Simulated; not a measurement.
# Calculated records

```cif
data_taas
_symmetry_space_group_name_H-M 'I4_1md'
_symmetry_Int_Tables_number 109
_cell_length_a 3.4625
_cell_length_b 3.4625
_cell_length_c 11.7413
_cell_angle_alpha 90.000
_cell_angle_beta 90.000
_cell_angle_gamma 90.000
_cell_volume 140.76
loop_
_atom_site_label
_atom_site_type_symbol
_atom_site_symmetry_multiplicity
_atom_site_Wyckoff_symbol
_atom_site_fract_x
_atom_site_fract_y
_atom_site_fract_z
_atom_site_occupancy
Ta1 Ta 4 a 0.00000 0.50000 0.75016 1
As1 As 4 a 0.50000 0.00000 0.83244 1
_calc_subject 'Electron–phonon scattering in TaAs (I4_1md)'
_calc_method 'DFT PBE, scalar-relativistic, plane waves, PAW; PAW set soft_1'
_calc_program 'unnamed code'
_calc_settings_of_one_run 'cutoff 420 eV, 9×9×9 k-mesh, Methfessel-Paxton occupations, smearing width 0.2 eV, 16×16×16 scattering mesh, 3×3×3 q-mesh, PAW set soft 1'
_calc_cost '7 runs, 51 min in all on 4 threads of Intel Xeon Platinum 8488C (Sapphire Rapids), shared host (the runs of this entry)'
_calc_notes 'The program’s warnings: phonon interpolation lacks dipole term and phonon interpolation lacks quadrupole term. The crystal may be a metal at this level alone. The resistivity is not converged: the component that moves most changes by 11 % between the two finest meshes at 300 K. No spin–orbit coupling, which matters for Ta. This may be a metal at this level alone: the functional, the spin order or a missing U can close a gap that the real material has. In the run quoted no mode is imaginary at the wavevectors of the 3×3×3 mesh; wavevectors off that mesh are interpolated. Only scattering by harmonic phonons counts; impurities, grain boundaries and thermal expansion are left out.'
_calc_run 'PBE, q 3×3×3, k 9×9×9, scattering 16×16×16'
_calc_coupling_constant_lambda '0.0294'
_calc_log_mean_phonon_energy_omega_log '17.7 meV'
_calc_states_at_the_fermi_level '0.115 states/eV/spin/cell'
_calc_resistivity_at_300_k '43, 43, 24.7 μΩ cm (xx, yy, zz)'
_calc_drude_plasma_energy '0.932, 0.932, 1.24 eV (xx, yy, zz)'
_calc_resistivity_times_mean_free_path '225, 225, 119 × 10⁻¹⁶ Ω m² (xx, yy, zz)'
_calc_hall_coefficient_at_300_k '741, 741, 4220 (field along x, y, z) × 10⁻¹¹ m³/C'
_calc_change_between_its_two_finest_scattering_meshes 'λ 121 %, resistivity at 300 K 11 %'
_calc_time_of_that_run '41 min'
```

[Logs are printed without paths, hosts, clocks, repeated set-up lines and the standing remarks that a program may print on its own settings, such as how far it seeks lower states.]

[Hosts, paths, dates, database ids (printed as entryN), source tags and the programs' standing remarks are cut or masked in the printed files.]
